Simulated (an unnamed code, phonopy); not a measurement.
# Quasi-harmonic thermodynamics of CdO (Monteponite, Fm-3m), part 3 of 5

How much does CdO (Monteponite) expand with temperature?

Experimental results on record:
- heat capacity C_P per formula unit 43.7 J/mol/K near room temperature (given in “High-Throughput Prediction of Finite-Temperature Properties using the Quasi-Harmonic Approximation”, 2016, arXiv:1603.06924)

unnamed code; DFT LDA, scalar-relativistic, plane waves, PAW (the session's first sound run).

So far, principal linear expansion coefficients at 298 K (× 1e-6/K): step 5 (the quasi-harmonic study, q-mesh 2×2×2) 13.3.

### 6. Quasi-harmonic fit by phonopy

This step: DFT LDA, scalar-relativistic, plane waves, PAW (phonopy 4.10.0).

This step gave:

```yaml
volume_expansion_coefficient_at_300_k: 39.93 1e-6/K
isothermal_bulk_modulus_at_300_k: 148.5 GPa
c_p_at_300_k: 23.14 J/mol-atom/K
grueneisen_parameter_at_300_k: 2.001
```

The energy (each curve on its own zero) by volume; values in meV/atom:

```
volume (Å³/atom)  static  F at 0 K  F at 300 K  F at 1200 K
          12.441       0      3.22        6.75         24.6
          12.629    1.44      3.35         5.6         16.6
          12.913    8.56      8.51        8.65         9.01
          13.156    18.9      17.1        15.3         5.98
          13.403    32.9      29.5        25.4         5.53
```

Phonopy-qha, vinet fit of F(V) at each temperature. Qha vinet, by row:

```
T (K)  fitted volume (Å³/atom)  alpha_V (1e-6/K)  B_T (GPa)  C_P (J/mol-atom/K)  Grueneisen
  100                    12.54             18.48      157.1               12.69       1.705
  150                    12.55             27.47      155.3               17.54        1.85
  200                    12.57             33.34      153.2               20.36       1.928
  250                    12.59             37.18      150.9               22.05       1.972
  300                    12.62             39.93      148.5               23.14       2.001
  350                    12.64             42.12        146                23.9       2.024
  400                    12.67             44.01      143.3               24.47       2.044
  450                     12.7             45.77      140.5               24.92       2.064
  500                    12.73             47.49      137.6               25.31       2.084
  550                    12.76             49.22      134.6               25.66       2.104
  600                    12.79             51.03      131.5               25.99       2.125
  650                    12.82             52.94      128.2               26.31       2.147
  700                    12.86                55      124.8               26.64        2.17
  750                     12.9             57.24      121.3               26.97       2.195
  800                    12.93              59.7      117.6               27.32       2.222
  850                    12.97             62.43      113.8                27.7       2.251
  900                    13.01             65.48      109.8               28.12       2.282
  950                    13.06             68.91      105.6               28.59       2.316
 1000                     13.1             72.81      101.3               29.11       2.352
 1050                    13.15             77.27      96.78               29.71       2.392
 1100                    13.21             82.43      92.08                30.4       2.436
 1150                    13.26             88.45      87.18               31.21       2.484
```

Table of volume expansion coefficient by temperature; values in 1e-6/K:

```
temperature (K)  phonopy-qha, Vinet  unnamed's own study
            100                18.5                19.0
            150                27.5                28.0
            200                33.3                33.7
            250                37.2                37.4
            300                39.9                40.0
            350                42.1                42.2
            400                44.0                44.1
            450                45.8                45.8
            500                47.5                47.5
            550                49.2                49.2
            600                51.0                51.0
            650                52.9                52.9
            700                  55                54.9
            750                57.2                57.1
            800                59.7                59.6
            850                62.4                62.3
            900                65.5                65.3
            950                68.9                68.7
           1000                72.8                72.7
           1050                77.3                77.2
           1100                82.4                82.6
           1150                88.5                89.1
```

The fit gives a volume expansion of 39.9 × 10⁻⁶/K at 300 K, against 40.0 at 298 K from the study itself, whose static fit uses more cells.

### 7. The quasi-harmonic study, q-mesh 4×4×4

The study relaxes the crystal at several strains, solves the phonons on some of them and minimises the free energy at each temperature (static energy, vibrations, the electrons in a metal, and PV under a set pressure); the q-mesh sets how far the force constants reach.

This step: DFT LDA, scalar-relativistic, plane waves, PAW (unnamed code).

File input.yaml:

```yaml
crystal:
  lattice:
    - [0.0, 2.3169478533, 2.3169478533]
    - [2.3169478533, 0.0, 2.3169478533]
    - [2.3169478533, 2.3169478533, 0.0]
  atoms:
    - { symbol: Cd, position: [0.0, 0.0, 0.0] }
    - { symbol: O, position: [0.5, 0.5, 0.5] }
kpoints:
  mp_grid: { grid: [16, 16, 16] }
hamiltonian:
  xc: lda
scf:
  occupations: { method: methfessel_paxton, width: 0.2 }
  lower_state_search: "off"
output:
  eigenvalues: true
phonons:
  method: dfpt
  qmesh: [4, 4, 4]
  temperatures: { t_max: 1200.0, t_step: 50 }
  thermal_expansion: {}
```

On the command line:

```console
$ dft run input.yaml --threads 8 --pin off --max-ram 16384MiB --backend cpu --events-out ev --progress --plain --runs-dir out
```

Numbers of over 12 decimals in the logs are rounded to 6 here.

The program printed:

```text
[...]
Crystal: 2 atoms, lattice volume = 24.876 Å³
Basis set: ecut = 487.2 eV, 609 PW (Γ), exchange–correlation on 48×48×48 points (8 copies of the dense FFT grid, shifted against one another)
Bands: 17, of which v1, the nominal top of the filled ones, is band 13 counted from 1 (12 counted from 0)
Symmetry: 48 space group operations
[...]
k-points: 145 of 4096
[...]
SCF iter   1: F=—  HF=-8672.768050 eV  |F-HF|=—  |Δ(HF+E_count)|=         —  Δρ=1.90e-2  dr2=7.71e-2  ethr=1.77e-3  ⟨swp⟩=4.2  Hψ=10383  notcnv=0
[...]
SCF iter   9: F=-8672.746040 eV  HF=-8672.746040 eV  |F-HF|=0.00e0  |Δ(HF+E_count)|=  1.46e-11  S|Δr|=    0.00e0  Δρ=7.72e-8  dr2=9.36e-13  ethr=1.00e-12  ⟨swp⟩=5.0  Hψ=9117  notcnv=0
SCF 1 converged in 9 iterations: F = -8672.746040 eV  dr2 = 9.36e-13
[...]
relax step   1: F+E_penalty+E_count = -8672.74603989 eV  Δ(F+E_penalty+E_count) = +0.000e0 eV  max|allowed force component| = 1.015e-28 eV/Å  Δτ_max = 0.0000 Å  (9 SCF iters, accepted)
SCF converged after 9 iterations
[...]
Free energy (F): -8672.746040 eV
[...]
Internal energy: -8672.748802 eV  (E = F + TS)
E sigma→0 (E₀):  -8672.746730 eV
Entropy (-TS):   0.002762 eV (1.381 meV/atom)
Fermi energy:    13.200904 eV
[...]
--- Stress (GPa, compression-positive) ---
        0.003333      -0.000000       0.000000
       -0.000000       0.003333       0.000000
        0.000000      -0.000000       0.003333
  P = ⅓ Tr σ = 0.0033 GPa (0.033 kbar)
--- Band table (eV; the first three rows and the last of 145) ---
  k-point 0: bands = [... 9 lower, 6.7369, 11.5829, 11.5829, 11.5829, 12.7293, 27.5179, 30.3426, 30.3426]
  k-point 1: bands = [... 9 lower, 6.6999, 11.1321, 11.6502, 11.6502, 13.2375, 27.1559, 29.7461, 29.9687]
  k-point 2: bands = [... 9 lower, 6.6338, 10.4584, 11.8366, 11.8366, 14.0888, 26.0820, 29.1041, 29.1041]
  k-point 144: bands = [... 9 lower, 7.4562, 9.9141, 9.9141, 11.1436, 19.2036, 22.0610, 22.0610, 23.9875]
── thermal expansion: 3 new cells, 3 in all ──
thermal expansion: relaxation of cell 2
thermal expansion: relaxation of cell 3
── thermal expansion: 2 new cells, 5 in all ──
thermal expansion: relaxation of cell 4
thermal expansion: electrons of cell 4
thermal expansion: phonons of cell 4
thermal expansion: relaxation of cell 5
thermal expansion: electrons of cell 1
thermal expansion: electrons of cell 2
thermal expansion: electrons of cell 3
thermal expansion: electrons of cell 5
thermal expansion: phonons of cell 5
── thermal expansion: 6 new cells, 11 in all ──
thermal expansion: relaxation of cell 6
thermal expansion: relaxation of cell 7
thermal expansion: relaxation of cell 8
thermal expansion: relaxation of cell 9
thermal expansion: relaxation of cell 10
thermal expansion: relaxation of cell 11
thermal expansion: electrons of cell 6
thermal expansion: electrons of cell 7
thermal expansion: electrons of cell 8
thermal expansion: electrons of cell 9
thermal expansion: electrons of cell 10
thermal expansion: electrons of cell 11
thermal expansion: phonons of cell 6
thermal expansion: phonons of cell 7
thermal expansion: phonons of cell 8
--- Relaxed structure (1 steps of the walk, 1 accepted, 0 SCFs on fresh bases) ---
  F+E_penalty+E_count = -8672.74603989 eV   max|allowed force component| = 1.015e-28 eV/Å
  atoms:
    - { symbol: Cd, position: [0.0, 0.0, 0.0] }
    - { symbol: O, position: [0.500000, 0.500000, 0.500000] }
--- Thermal expansion: 11 cells in 3 rounds, 0 GPa ---
  no lower state was looked for at cell 4: scf.lower_state_search: off
  without vibrations: a 3.27677, b 3.27677, c 3.27677 Å, V 24.8784 Å³, B 162.55 GPa
  at 0 K: a 3.28443, b 3.28443, c 3.28443 Å, V 25.0532 Å³, B 158.34 GPa
  zero-point expansion: a +0.234, b +0.234, c +0.234, V +0.703 %
[...]
0.00    3.28443    3.28443    3.28443    25.0532 |    0.00    0.00    0.00    0.00 |   23.26 |     0.000     0.000 |   158.34   158.34
   150.00    3.28650    3.28650    3.28650    25.1008 |    9.06    9.06    9.06   27.19 |   34.08 |    34.414    34.154 |   155.34   156.53
   298.15    3.29205    3.29205    3.29205    25.2282 |   13.00   13.00   13.00   38.99 |       - |    45.663    44.638 |   148.84   152.26
   400.00    3.29665    3.29665    3.29665    25.3340 |   14.34   14.34   14.34   43.01 |   41.19 |    48.526    46.903 |   143.78   148.76
   550.00    3.30416    3.30416    3.30416    25.5074 |   15.96   15.96   15.96   47.89 |   43.95 |    51.000    48.372 |   135.61   142.98
   700.00    3.31250    3.31250    3.31250    25.7011 |   17.70   17.70   17.70   53.09 |   46.65 |    52.918    49.054 |   126.52   136.49
   850.00    3.32181    3.32181    3.32181    25.9185 |   19.85   19.85   19.85   59.54 |   49.59 |    54.912    49.440 |   116.36   129.23
  1000.00    3.33240    3.33240    3.33240    26.1672 |   22.76   22.76   22.76   68.27 |   53.03 |    57.397    49.694 |   104.87   121.13
  1150.00    3.34480    3.34480    3.34480    26.4603 |   27.06   27.06   27.06   81.18 |   57.33 |    60.955    49.886 |    91.66   112.00
  1200.00    3.34949    3.34949    3.34949    26.5717 |   29.01   29.01   29.01   87.03 |   59.05 |    62.563    49.942 |    86.77   108.69
[...]
vibrations' free energy: its fit leaves 0.0057 meV an atom at the most
[...]
free energies summed between the sampled wave vectors
[...]
the FFT grids of the static calculations differ: 24 × 24 × 24, 25 × 25 × 25
```

It took 22 min on 8 threads of Arm Neoverse V2, shared host; peak memory 4.5 GiB; 2.8 h of CPU time.

Numbers from this step:

- volume expansion coefficient at 298 K: 38.99 1e-6/K
- C_P at 298 K: 22.83 J/mol-atom/K
- entropy at 298 K: 28.59 J/mol-atom/K
- isothermal bulk modulus at 298 K: 148.8 GPa
- Grüneisen parameter at 298 K: 1.975
- volume at 298 K: 12.61 Å³/atom
- principal linear expansion coefficients at 298 K: 13, 13, 13 1e-6/K

Strained cells of the study; zero-point energy where phonons were solved; the pressures are stresses at a fixed cutoff and can carry an offset from the finite basis. Expansion cells, by row:

```
cell  |a| (Å)  |b| (Å)  |c| (Å)  V (Å³/atom)  E - E_lowest (meV/atom)  pressure, compression positive (GPa)  gap (eV)  zero-point energy (meV/atom)
   1    3.277    3.277    3.277        12.44                        0                                -0.047         -                             -
   2    3.303    3.303    3.303        12.74                    3.522                                -3.718         -                             -
   3    3.251    3.251    3.251        12.14                    3.696                                 4.068         -                             -
   4    3.277    3.277    3.277        12.44                    0.001                                -0.095         -                         42.29
   5    3.293    3.293    3.293        12.63                    1.444                                -2.438         -                         40.98
   6    3.317    3.317    3.317        12.91                    8.289                                -5.537         -                         39.09
   7    3.337    3.337    3.337        13.14                    18.25                                -7.908         -                         37.48
   8    3.358    3.358    3.358        13.39                    31.82                                -10.06         -                         35.86
   9    3.244    3.244    3.244        12.07                    5.711                                 5.126         -                             -
  10    3.261    3.261    3.261        12.26                    1.382                                 2.424         -                             -
  11    3.385    3.385    3.385        13.71                    54.69                                -12.58         -                             -
```

Quasi-harmonic; a, b, c are the run's own cell vectors. Expansion, by row:

```
T (K)  a (Å)  b (Å)  c (Å)  alpha (deg)  beta (deg)  gamma (deg)  cell volume (Å³/cell)  alpha_a (1e-6/K)  alpha_b (1e-6/K)  alpha_c (1e-6/K)  alpha_V (1e-6/K)  C_P (J/mol-atom/K)  C_V (J/mol-atom/K)  S (J/mol-atom/K)  B_T (GPa)  B_S (GPa)  Grueneisen  extrapolation  fit error (1e-6/K)
    0  3.284  3.284  3.284           60          60           60                  25.05                 0                 0                 0                 0                   0                   0                 0      158.3      158.3           -              0                   0
   50  3.285  3.285  3.285           60          60           60                  25.06              2.24              2.24              2.24              6.71               5.468               5.465             2.433      158.2      158.2       1.464              0                0.01
  100  3.285  3.285  3.285           60          60           60                  25.07              6.16              6.16              6.16             18.47                12.6               12.56             8.574      157.1      157.6       1.743              0                0.01
  150  3.287  3.287  3.287           60          60           60                   25.1              9.06              9.06              9.06             27.19               17.21               17.08             14.63      155.3      156.5        1.87              0                0.01
  200  3.288  3.288  3.288           60          60           60                  25.14             10.91             10.91             10.91             32.74                  20               19.75                20      153.3      155.2       1.924              0                0.02
  250   3.29   3.29   3.29           60          60           60                  25.18             12.14             12.14             12.14             36.42               21.73               21.35             24.66      151.1      153.8       1.954              0                0.03
298.1  3.292  3.292  3.292           60          60           60                  25.23                13                13                13             38.99               22.83               22.32             28.59      148.8      152.3       1.975              0                0.04
  300  3.292  3.292  3.292           60          60           60                  25.23             13.03             13.03             13.03             39.08               22.87               22.35             28.73      148.8      152.2       1.976              0                0.04
  350  3.294  3.294  3.294           60          60           60                  25.28             13.73             13.73             13.73             41.19               23.66                  23             32.32      146.3      150.5       1.994              0                0.04
  400  3.297  3.297  3.297           60          60           60                  25.33             14.34             14.34             14.34             43.01               24.26               23.45             35.52      143.8      148.8       2.011              0                0.04
  450  3.299  3.299  3.299           60          60           60                  25.39             14.89             14.89             14.89             44.68               24.74               23.77              38.4      141.2      146.9       2.028              0                0.04
  500  3.302  3.302  3.302           60          60           60                  25.45             15.43             15.43             15.43             46.28               25.14               24.01             41.03      138.4        145       2.045              0                0.04
  550  3.304  3.304  3.304           60          60           60                  25.51             15.96             15.96             15.96             47.89                25.5               24.19             43.45      135.6        143       2.062              0                0.04
  600  3.307  3.307  3.307           60          60           60                  25.57             16.51             16.51             16.51             49.54               25.83               24.33             45.68      132.7      140.9        2.08              0                0.05
  650   3.31   3.31   3.31           60          60           60                  25.63             17.09             17.09             17.09             51.26               26.15               24.44             47.76      129.7      138.7       2.099              0                0.07
  700  3.312  3.312  3.312           60          60           60                   25.7              17.7              17.7              17.7             53.09               26.46               24.53             49.71      126.5      136.5       2.119              0                0.09
  750  3.315  3.315  3.315           60          60           60                  25.77             18.35             18.35             18.35             55.06               26.78                24.6             51.54      123.3      134.2       2.141              0                0.12
  800  3.319  3.319  3.319           60          60           60                  25.84             19.07             19.07             19.07              57.2               27.11               24.66             53.28      119.9      131.7       2.163              0                0.15
  850  3.322  3.322  3.322           60          60           60                  25.92             19.85             19.85             19.85             59.54               27.46               24.72             54.94      116.4      129.2       2.187              0                0.18
  900  3.325  3.325  3.325           60          60           60                     26             20.71             20.71             20.71             62.13               27.83               24.77             56.52      112.7      126.6       2.213              0                0.19
  950  3.329  3.329  3.329           60          60           60                  26.08             21.67             21.67             21.67             65.02               28.24               24.81             58.03      108.9      123.9       2.241              0                0.18
 1000  3.332  3.332  3.332           60          60           60                  26.17             22.76             22.76             22.76             68.27                28.7               24.85             59.49      104.9      121.1        2.27              0                0.12
 1050  3.336  3.336  3.336           60          60           60                  26.26             23.99             23.99             23.99             71.97               29.21               24.88              60.9      100.7      118.2       2.303              0                0.07
 1100   3.34   3.34   3.34           60          60           60                  26.36             25.41             25.41             25.41             76.22                29.8               24.91             62.27      96.29      115.2       2.338              0                0.29
 1150  3.345  3.345  3.345           60          60           60                  26.46             27.06             27.06             27.06             81.18               30.48               24.94             63.62      91.66        112       2.377              0                0.67
 1200  3.349  3.349  3.349           60          60           60                  26.57             29.01             29.01             29.01             87.03               31.28               24.97             64.93      86.77      108.7        2.42              0                1.27
```

[end of part 3 of 5]

[Logs are printed without paths, hosts, clocks, repeated set-up lines and the standing remarks that a program may print on its own settings, such as how far it seeks lower states.]

[Hosts, paths, dates, database ids (printed as entryN), source tags and the programs' standing remarks are cut or masked in the printed files.]

[A step with changed settings may run another functional than the one named; its input shows which.]

[Pressures of single members of a volume series are the stress at the run's cutoff; with an incomplete basis they can lie off −dE/dV of the same runs, and they are not shown converged.]
